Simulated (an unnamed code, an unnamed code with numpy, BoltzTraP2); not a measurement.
# SiC (Moissanite 3C): band edges, effective masses and transport, part 2 of 3

Aim: where do the bands of SiC (Moissanite 3C) have their extrema, how heavy are electrons and holes, and what Seebeck coefficient follows?

unnamed code; DFT LDA, scalar-relativistic, plane waves, PAW.

So far, gap on the ground-state mesh (eV): 1.32 in steps 2, 3 and 5.

### 6. Boltzmann transport at constant relaxation time

Boltzmann transport with one relaxation time: doping only moves the chemical potential, and τ drops out of the Seebeck and Hall coefficients.

This step: DFT LDA, scalar-relativistic, plane waves, PAW (unnamed code with numpy post-processing).

Numbers from this step:

```
hole density-of-states mass at 300 K     : 3.31 m_e, all valleys
electron density-of-states mass at 300 K : 0.691 m_e, all valleys; rough where light
gap used                                 : 1.317 eV
```

Rigid bands, constant relaxation time; rows that the mesh does not resolve are left out; x, y and z agree. Transport, by row, the first 40 of 47 rows:

```
T (K)  doping (cm^-3, + holes)  mu - E_VBM (eV)  S x (uV/K)  sigma/tau x (1/(Ω m s))  kappa_e/tau x (W/(m K s))  S² sigma/tau x (W/(m K² s))  R_H, B along z (cm³/C)  Lorenz number (1e-8 V²/K²)  conductivity mass (m_e)  minority/majority carriers  mean S with tau ~ 1/DOS (uV/K)
  300                 -1.00e21              1.8       -21.9                  7.74e19                    5.60e14                      3.71e10                -0.00569                        2.41                    0.364                    8.60e-32                           -10.9
  300                 -3.00e20            1.543       -46.8                  2.58e19                    1.81e14                      5.64e10                 -0.0192                        2.34                    0.328                    6.00e-27                           -28.1
  300                 -1.00e20            1.424       -89.8                  9.07e18                    5.91e13                      7.31e10                 -0.0576                        2.17                    0.311                    1.80e-24                           -61.2
  300                 -1.00e19            1.314      -250.4                  9.41e17                    5.32e12                      5.90e10                  -0.573                        1.88                      0.3                    1.30e-21                          -203.5
  300                 -3.00e18            1.278      -350.5                  2.83e17                    1.57e12                      3.48e10                   -1.91                        1.85                    0.299                    1.70e-20                          -300.9
  300                 -1.00e18            1.249      -444.1                  9.44e16                    5.20e11                      1.86e10                   -5.73                        1.84                    0.299                    1.60e-19                          -393.7
  300                 -1.00e17            1.189        -642                  9.44e15                    5.18e10                       3.89e9                   -57.3                        1.83                    0.299                    1.60e-17                          -591.3
  300                  1.00e17           0.1892       829.6                  4.88e15                    2.39e10                       3.36e9                    49.8                        1.63                    0.577                    1.60e-17                           795.3
  300                  1.00e18           0.1296       631.2                  4.88e16                    2.39e11                      1.95e10                    4.98                        1.63                    0.577                    1.60e-19                             597
  300                  3.00e18           0.1011       536.6                  1.46e17                    7.18e11                      4.22e10                    1.66                        1.64                    0.577                    1.80e-20                           502.5
  300                  1.00e19           0.0696       433.2                  4.87e17                    2.40e12                      9.14e10                   0.497                        1.64                    0.579                    1.60e-21                           399.3
  300                  3.00e19             0.04       339.4                  1.45e18                    7.23e12                      1.67e11                   0.164                        1.66                    0.582                    1.70e-22                           306.3
  300                  1.00e20           0.0047       238.7                  4.76e18                    2.45e13                      2.71e11                  0.0482                        1.72                    0.592                    1.30e-23                           207.9
  300                  3.00e20          -0.0357       152.9                  1.36e19                    7.68e13                      3.19e11                  0.0152                        1.88                     0.62                    9.00e-25                           125.6
  300                  1.00e21          -0.1088        79.5                  4.16e19                    2.72e14                      2.63e11                  0.0042                        2.17                    0.677                    1.60e-26                            58.9
  600                 -1.00e21            1.795       -43.7                  7.69e19                    1.08e15                      1.47e11                -0.00569                        2.35                    0.366                    3.40e-16                           -22.3
  600                 -3.00e20            1.534       -89.1                  2.55e19                    3.32e14                      2.02e11                 -0.0192                        2.17                    0.332                    1.80e-13                           -57.6
  600                 -1.00e20            1.404      -155.3                  8.86e18                    1.06e14                      2.14e11                 -0.0577                           2                    0.318                    6.60e-12                          -115.3
  600                 -3.00e19            1.313      -246.6                  2.71e18                    3.07e13                      1.65e11                  -0.192                        1.89                    0.312                    1.30e-10                          -200.6
  600                 -1.00e19            1.248      -337.5                  9.08e17                    1.01e13                      1.03e11                  -0.576                        1.85                     0.31                     1.40e-9                          -289.1
  600                 -3.00e18            1.183      -439.8                  2.73e17                    3.01e12                      5.28e10                   -1.92                        1.83                     0.31                     1.60e-8                          -390.5
  600                 -1.00e18            1.125      -534.1                  9.11e16                    1.00e12                      2.60e10                   -5.76                        1.83                    0.309                     1.50e-7                          -484.5
  600                 -1.00e17            1.006      -732.3                  9.11e15                    1.00e11                       4.89e9                   -57.6                        1.83                    0.309                     1.50e-5                          -682.7
  600                  1.00e17           0.4302       913.1                  4.38e15                    4.49e10                       3.65e9                    45.4                        1.71                    0.643                     1.50e-5                           879.1
  600                  1.00e18           0.3111       714.8                  4.38e16                    4.44e11                      2.24e10                    4.54                        1.69                    0.644                     1.50e-7                           681.4
  600                  3.00e18           0.2542       620.2                  1.31e17                    1.33e12                      5.05e10                    1.51                        1.69                    0.644                     1.60e-8                           586.8
  600                  1.00e19           0.1916       516.6                  4.38e17                    4.44e12                      1.17e11                   0.453                        1.69                    0.644                     1.50e-9                           483.2
  600                  3.00e19           0.1339       422.3                  1.31e18                    1.34e13                      2.34e11                   0.151                         1.7                    0.645                    1.60e-10                           389.1
  600                  1.00e20           0.0684       319.9                  4.34e18                    4.48e13                      4.44e11                  0.0448                        1.72                     0.65                    1.30e-11                           287.3
  600                  3.00e20           0.0023       229.1                  1.28e19                    1.37e14                      6.71e11                  0.0147                        1.78                    0.661                    1.20e-12                             198
  600                  1.00e21          -0.0928       138.4                  4.08e19                    4.75e14                      7.81e11                 0.00425                        1.94                    0.691                    6.00e-14                           111.7
  900                 -1.00e21            1.787       -64.9                  7.62e19                    1.56e15                      3.21e11                -0.00568                        2.27                     0.37                    7.20e-11                           -34.6
  900                 -3.00e20            1.516      -124.9                  2.50e19                    4.64e14                      3.90e11                 -0.0192                        2.06                    0.338                     7.80e-9                           -85.5
  900                 -1.00e20             1.37      -201.5                  8.64e18                    1.50e14                      3.51e11                 -0.0577                        1.93                    0.326                     1.60e-7                          -156.1
  900                 -3.00e19            1.253        -298                  2.63e18                    4.40e13                      2.33e11                  -0.192                        1.86                    0.322                     2.30e-6                          -249.3
  900                 -1.00e19            1.161      -390.4                  8.80e17                    1.46e13                      1.34e11                  -0.577                        1.84                     0.32                     2.30e-5                          -340.6
  900                 -3.00e18            1.066      -493.2                  2.64e17                    4.46e12                      6.43e10                   -1.92                        1.87                     0.32                     2.60e-4                            -443
  900                 -1.00e18             0.98      -585.6                  8.85e16                    1.77e12                      3.03e10                   -5.74                        2.22                    0.319                      0.0024                            -537
  900                 -1.00e17            0.815      -635.2                  1.14e16                    2.60e12                       4.60e9                   -40.3                        25.3                        -                        0.17                            -704
  900                  1.00e17           0.6756       458.9                  6.73e15                    4.20e12                       1.42e9                   0.266                        69.3                        -                        0.17                          -431.4
```

Mean of the diagonal. Seebeck coefficient against p-type doping:

```
p-type doping (cm^-3)  300 K (μV/K)  600 K (μV/K)  900 K (μV/K)
               1.0e17           830           913           459
               1.0e18           631           715           755
               3.0e18           537           620           668
               1.0e19           433           517           566
               3.0e19           339           422           471
               1.0e20           239           320           368
               3.0e20           153           229           276
               1.0e21          79.5           138           180
```

The density of states by energy, zero at the valence-band maximum; read off at these points:

```
energy (eV)  density of states (states/eV/cell)
      -1.40                               0.997
      -1.28                                1.09
      -1.24                                1.07
      -1.20                                1.01
      -1.06                                1.08
      -1.00                                0.85
      -0.96                               0.846
      -0.80                                0.67
      -0.60                               0.507
      -0.40                               0.405
      -0.20                               0.306
       0.00                               0.029
       0.20                                   0
       0.40                                   0
       0.60                                   0
       0.80                                   0
       1.00                                   0
       1.20                                   0
       1.40                              0.0240
       1.60                                0.04
       1.80                               0.079
       2.00                               0.097
       2.20                               0.118
       2.40                               0.162
       2.60                               0.188
       2.80                               0.181
```

Settings: bands on 24×24×24 points, 2526 star functions (5 a point), sums on 120×120×120; no shift of the gap.

The thermal density-of-states mass of electrons, 0.69 mₑ, agrees with 0.67 mₑ from the curvature and the valley count.

### 7. The same bands in BoltzTraP2

A public code on the same bands checks the own sums.

This step: DFT LDA, scalar-relativistic, plane waves, PAW; rigid bands, constant relaxation time (BoltzTraP2 26.3.1).

Started as:

```sh
btp2 -vv -n 4 interpolate -m 5 -e -0.1 -E 0.1 boltztrap.boltztrap
btp2 -vv -n 4 integrate interpolation.bt2 250:800:250
```

It took 8.4 s on 4 threads of Arm Neoverse V1, shared host; peak memory 0.56 GiB; 9.3 s of CPU time.

(Part 2 of 3 ends here.)

[Launcher and loader lines and one remark on files are left out of these logs.]

[Logs are printed without paths, hosts, clocks, repeated set-up lines and the standing remarks that a program may print on its own settings, such as how far it seeks lower states.]

[Hosts, paths, dates, database ids (printed as entryN), source tags and the programs' standing remarks are cut or masked in the printed files.]
